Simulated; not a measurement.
## Preparing Cs2S (Pnma) as a host crystal

Aim: the runs on the perfect crystal Cs2S (Pnma) that a defect calculation needs first.

Method: plane-wave PAW DFT, LDA; single point of the host's primitive cell on a dense mesh, in the first sound run; inputs show where later runs differ.

## (1) Set-up

The structure is orthorhombic, space group Pnma (No. 62). The conventional cell has a = 8.243 Å, b = 5.186 Å, c = 10.108 Å, α = 90.00°, β = 90.00°, γ = 90.00°. Nearest to Cs lie 5 S at 3.39 to 3.86 Å and 2 Cs at 3.87 Å. Nearest to Cs lie 4 S at 3.28 to 3.36 Å. Nearest to S lie 9 Cs at 3.28 to 3.86 Å. Farther neighbours and most contacts between anions are not listed.

## (2) Primitive cell on a dense mesh

A dense mesh gives the host's converged energy, against which the supercell's sampling is tested.

dense/input.yaml reads:

```yaml
crystal:
  lattice:
    - [8.2428210144, 0.0, 0.0]
    - [0.0, 5.1862888707, 0.0]
    - [0.0, 0.0, 10.1080324961]
  atoms:
    - { symbol: Cs, position: [0.4705477449, 0.75, 0.3248253579] }
    - { symbol: Cs, position: [0.5294522551, 0.25, 0.6751746421] }
    - { symbol: Cs, position: [0.9705477449, 0.75, 0.1751746421] }
    - { symbol: Cs, position: [0.0294522551, 0.25, 0.8248253579] }
    - { symbol: Cs, position: [0.3536154441, 0.75, 0.9276789096] }
    - { symbol: Cs, position: [0.6463845559, 0.25, 0.0723210904] }
    - { symbol: Cs, position: [0.8536154441, 0.75, 0.5723210904] }
    - { symbol: Cs, position: [0.1463845559, 0.25, 0.4276789096] }
    - { symbol: S, position: [0.2578892914, 0.75, 0.6123920437] }
    - { symbol: S, position: [0.7421107086, 0.25, 0.3876079563] }
    - { symbol: S, position: [0.7578892914, 0.75, 0.8876079563] }
    - { symbol: S, position: [0.2421107086, 0.25, 0.1123920437] }
basis:
  ecutwfc: 420
  xc_grid: 2
hamiltonian:
  xc: lda
kpoints:
  mp_grid: { grid: [4, 6, 3] }
scf:
  occupations: { method: fermi_dirac, width: 0.01 }
  max_iter: 80
```

The run is started by

```bash
dft run input.yaml --threads 4 --pin off --max-ram 15073MiB --backend cpu --events-out ev --progress --plain --runs-dir out
```

Numbers of over 12 decimals in the logs are rounded to 6 here.

Output:

```text
Engine: dft, aarch64-unknown-linux-gnu
Pseudopotentials: kind: paw
Pseudopotential: Cs, paw, valence charge 9, recommended cutoff 420 eV (normal), Cs.paw
Pseudopotential: S, paw, valence charge 6, recommended cutoff 420 eV (normal), S.paw
Functional definition: SPW92
  exchange = slater_x
  correlation = pw_c
Crystal: 12 atoms, lattice volume = 432.115 Å³
Basis set: ecut = 420 eV, 8471 PW (Γ), exchange–correlation on 120×72×144 points (8 copies of the dense FFT grid, shifted against one another)
Bands: 60, of which v1, the nominal top of the filled ones, is band 48 counted from 1 (47 counted from 0)
Symmetry: 8 space group operations
Space group: Pnma (ITA 62), of the structure as read, at distance tolerance 7.6e-5 Å
k-points: 24 of 72
Non-local potential: Cs, projectors of the file, l = 0: 3, l = 1: 2, l = 2: 2, l = 3: 2
Non-local potential: S, projectors of the file, l = 0: 2, l = 1: 2, l = 2: 2
PAW form: soft (Blöchl's): semilocal exchange-correlation on the pseudo side does not see the compensation charge
PAW frozen core: Cs, regenerated for the run's functional, and the local potential with it (the file was generated under x = pbe(κ = 0.804, μ = 0.219515), c = pbe(β = 0.066725))
PAW frozen core: S, regenerated for the run's functional, and the local potential with it (the file was generated under x = pbe(κ = 0.804, μ = 0.219515), c = pbe(β = 0.066725))
PAW one-centre angular grid: Cs, 194 points (default); XC on 64 Gauss nodes
PAW one-centre angular grid: S, 110 points (default); XC on 64 Gauss nodes
Initial density: superposition of atomic densities (neutral atoms: chi_scale 0, normalization atom), corrected by the library's trained network
Initial wavefunctions: pseudopotential atomic-orbital guess
Functional: x = slater, c = lda
SCF iter   1: F=—  HF=-47530.682561 eV  |F-HF|=—  |Δ(HF+E_count)|=         —  Δρ=4.75e-3  dr2=1.65e-1  ethr=1.77e-3  ⟨swp⟩=13.4  Hψ=8774  notcnv=0  defer=2
preconditioner: auto → Resta (q_TF=auto, 2.123 Å⁻¹)  ε∞=3.7  [insulator: Δε(μ)=2.165 eV  Ē_g=9.754 eV  σ=0.010 eV  W_gap=1.00  n_scr=72 (ndim 8)  ℏωp=16.0 eV  f_vac=0.000  D(μ)=0.00/eV (n_scr^D=0)  ε∞_Penn≈3.7]
SCF iter   2: F=—  HF=-47530.642905 eV  |F-HF|=—  |Δ(HF+E_count)|=   3.97e-2  Δρ=2.26e-3  dr2=1.88e-2  ethr=1.72e-4  ⟨swp⟩=2.6  Hψ=2891  notcnv=0  defer=121
SCF iter   3: F=—  HF=-47530.638777 eV  |F-HF|=—  |Δ(HF+E_count)|=   4.13e-3  Δρ=7.78e-4  dr2=3.07e-3  ethr=1.96e-5  ⟨swp⟩=2.0  Hψ=2248  notcnv=0  defer=61
automatic band count: iteration 3 solves 57 bands in place of 60: the levels show a gap, and the empty bands left out lie too high to hold charge; the band table lists the bands solved (type scf.n_extra_bands for more)
SCF iter   4: F=—  HF=-47530.638326 eV  |F-HF|=—  |Δ(HF+E_count)|=   4.51e-4  Δρ=1.07e-4  dr2=6.30e-5  ethr=3.20e-6  ⟨swp⟩=2.0  Hψ=1612  notcnv=0  defer=61
SCF iter   5: F=—  HF=-47530.638409 eV  |F-HF|=—  |Δ(HF+E_count)|=   8.31e-5  Δρ=2.15e-5  dr2=2.35e-6  ethr=6.56e-8  ⟨swp⟩=2.6  Hψ=2468  notcnv=0  defer=61
SCF iter   6: F=-47530.638411 eV  HF=-47530.638411 eV  |F-HF|=1.02e-8  |Δ(HF+E_count)|=   1.48e-6  Δρ=2.96e-6  dr2=5.29e-8  ethr=4.50e-10  ⟨swp⟩=2.1  Hψ=2620  notcnv=0
SCF 1 converged in 6 iterations: F = -47530.638411 eV  dr2 = 5.29e-8
  greatest PAW one-centre occupation: 0.929 electrons in one spin orbital (limit 2), on the Cs atom at site 7 (counted from 0), in its partial waves of l = 0
SCF converged after 6 iterations
Free energy (F): -47530.638411 eV
Harris-Foulkes:  -47530.638411 eV  (|F-HF|=1.02e-8)
Internal energy: -47530.638411 eV  (E = F + TS)
E sigma→0 (E₀):  -47530.638411 eV
Fermi energy:    6.880783 eV
--- Per-component energies (eV) ---
  E_band       = -271.253270
  E_kinetic    = 1580.868904
  E_local      = -1995.109746  (includes V_loc(G=0)·N_el)
  E_nonlocal   = 378.766441
  E_hartree    = 674.611528
  E_xc         = -1777.850653
  E_vxc        = -1377.541672  (∫ρ·V_xc dr)
  E_paw        = -41498.618027  (= ΣΔE_a)
  E_vpaw       = -207.462288  (= ΣTr[D̂ρ^β])
  E_aug_tail   = -0.000004  (compensation charges beyond the density's cutoff)
  E_ewald      = -4896.084094
  E_core_change = 2.777240  (= ΣΔE_core)
  E_smearing   = -0.000000  (= −TS)
  E_closure    = 0.000000  (closes the sum)
  Σ components = -47530.638411   (vs F -47530.638411, Δ=0.00e0)
```

Run time: 5.8 s. Hardware: 4 threads of Arm Neoverse V2, shared host; peak memory 1.2 GiB; 23 s of CPU time.

In the SCF lines HF is the Harris–Foulkes energy and dr2 the Hartree energy of the density residual, in eV; the loop may stop once dr2 is under the threshold and the program's other checks hold. Hψ counts applications of the Hamiltonian.

## (3) Self-consistent run

This step: plane-wave PAW DFT, LDA; single point of the defect-free supercell, a test of its k-points.

System of this step: Cs2S (Pnma). The cell holds 144 atoms: 96 Cs and 48 S. Its edges and angles: a = 16.486 Å, b = 15.559 Å, c = 20.216 Å, α = 90.0°, β = 90.0°, γ = 90.0°.

pristine.sampling/input.yaml reads:

```yaml
crystal:
  lattice:
    - [16.4856420288, 0.0, 0.0]
    - [0.0, 15.5588666121, 0.0]
    - [0.0, 0.0, 20.2160649922]
  atoms:
    - { symbol: Cs, position: [0.2352738724, 0.25, 0.162412679] }
    - { symbol: Cs, position: [0.2647261276, 0.0833333333, 0.337587321] }
    - { symbol: Cs, position: [0.4852738724, 0.25, 0.087587321] }
    - { symbol: Cs, position: [0.0147261276, 0.0833333333, 0.412412679] }
    - { symbol: Cs, position: [0.176807722, 0.25, 0.4638394548] }
    - { symbol: Cs, position: [0.323192278, 0.0833333333, 0.0361605452] }
    - { symbol: Cs, position: [0.426807722, 0.25, 0.2861605452] }
    - { symbol: Cs, position: [0.073192278, 0.0833333333, 0.2138394548] }
    - { symbol: S, position: [0.1289446457, 0.25, 0.3061960218] }
    - { symbol: S, position: [0.3710553543, 0.0833333333, 0.1938039782] }
    - { symbol: S, position: [0.3789446457, 0.25, 0.4438039782] }
    - { symbol: S, position: [0.1210553543, 0.0833333333, 0.0561960218] }
    - { symbol: Cs, position: [0.2352738724, 0.25, 0.662412679] }
    - { symbol: Cs, position: [0.2647261276, 0.0833333333, 0.837587321] }
    - { symbol: Cs, position: [0.4852738724, 0.25, 0.587587321] }
    - { symbol: Cs, position: [0.0147261276, 0.0833333333, 0.912412679] }
    - { symbol: Cs, position: [0.176807722, 0.25, 0.9638394548] }
    - { symbol: Cs, position: [0.323192278, 0.0833333333, 0.5361605452] }
    - { symbol: Cs, position: [0.426807722, 0.25, 0.7861605452] }
    - { symbol: Cs, position: [0.073192278, 0.0833333333, 0.7138394548] }
    - { symbol: S, position: [0.1289446457, 0.25, 0.8061960218] }
    - { symbol: S, position: [0.3710553543, 0.0833333333, 0.6938039782] }
    - { symbol: S, position: [0.3789446457, 0.25, 0.9438039782] }
    - { symbol: S, position: [0.1210553543, 0.0833333333, 0.5561960218] }
    - { symbol: Cs, position: [0.2352738724, 0.5833333333, 0.162412679] }
    - { symbol: Cs, position: [0.2647261276, 0.4166666667, 0.337587321] }
    - { symbol: Cs, position: [0.4852738724, 0.5833333333, 0.087587321] }
    - { symbol: Cs, position: [0.0147261276, 0.4166666667, 0.412412679] }
    - { symbol: Cs, position: [0.176807722, 0.5833333333, 0.4638394548] }
    - { symbol: Cs, position: [0.323192278, 0.4166666667, 0.0361605452] }
[... 108 atom lines left out ...]
    - { symbol: Cs, position: [0.926807722, 0.9166666667, 0.7861605452] }
    - { symbol: Cs, position: [0.573192278, 0.75, 0.7138394548] }
    - { symbol: S, position: [0.6289446457, 0.9166666667, 0.8061960218] }
    - { symbol: S, position: [0.8710553543, 0.75, 0.6938039782] }
    - { symbol: S, position: [0.8789446457, 0.9166666667, 0.9438039782] }
    - { symbol: S, position: [0.6210553543, 0.75, 0.5561960218] }
basis:
  ecutwfc: 420
  xc_grid: 2
hamiltonian:
  xc: lda
kpoints:
  mp_grid: { grid: [1, 1, 1] }
scf:
  occupations: { method: fermi_dirac, width: 0.01 }
  max_iter: 80
```

Output:

```text
[...]
Crystal: 144 atoms, lattice volume = 5185.378 Å³
Basis set: ecut = 420 eV, 101271 PW (Γ), exchange–correlation on 240×216×288 points (8 copies of the dense FFT grid, shifted against one another)
Bands: 720, of which v1, the nominal top of the filled ones, is band 576 counted from 1 (575 counted from 0)
Symmetry: 96 space group operations
[...]
k-points: 1
[...]
SCF iter   1: F=—  HF=-570368.040736 eV  |F-HF|=—  |Δ(HF+E_count)|=         —  Δρ=4.67e-3  dr2=1.87e0  ethr=1.77e-3  ⟨swp⟩=11.0  Hψ=4043  notcnv=0  defer=42
[...]
SCF iter   6: F=-570367.539863 eV  HF=-570367.539863 eV  |F-HF|=9.14e-8  |Δ(HF+E_count)|=   1.53e-5  Δρ=2.80e-6  dr2=5.84e-7  ethr=8.68e-11  ⟨swp⟩=2.0  Hψ=1831  notcnv=0
SCF 1 converged in 6 iterations: F = -570367.539863 eV  dr2 = 5.84e-7
[...]
SCF converged after 6 iterations
Free energy (F): -570367.539863 eV
[...]
Internal energy: -570367.539863 eV  (E = F + TS)
E sigma→0 (E₀):  -570367.539863 eV
Fermi energy:    6.864017 eV
[...]
```

The job ended after 91 s (4 threads; peak memory 7.1 GiB; 5.9 min of CPU time).

This step gave:

```yaml
energy_over_dense_mesh: 8.41e-4 eV/atom
```

(Continued in part 2 of 3.)

[Logs are printed without paths, hosts, clocks, repeated set-up lines and the standing remarks that a program may print on its own settings, such as how far it seeks lower states.]

[Hosts, paths, dates, database ids (printed as entryN), source tags and the programs' standing remarks are cut or masked in the printed files.]

[Runs of the host that timed out are not shown.]

[For some hosts the program warned that the k-mesh of the response run may be too coarse for force constants and the static dielectric constant; such warnings are not always shown.]

[The program warned that the k-mesh of a response run behind this text may be too coarse: force constants, and the static dielectric constant and all else formed from them, are not shown converged.]
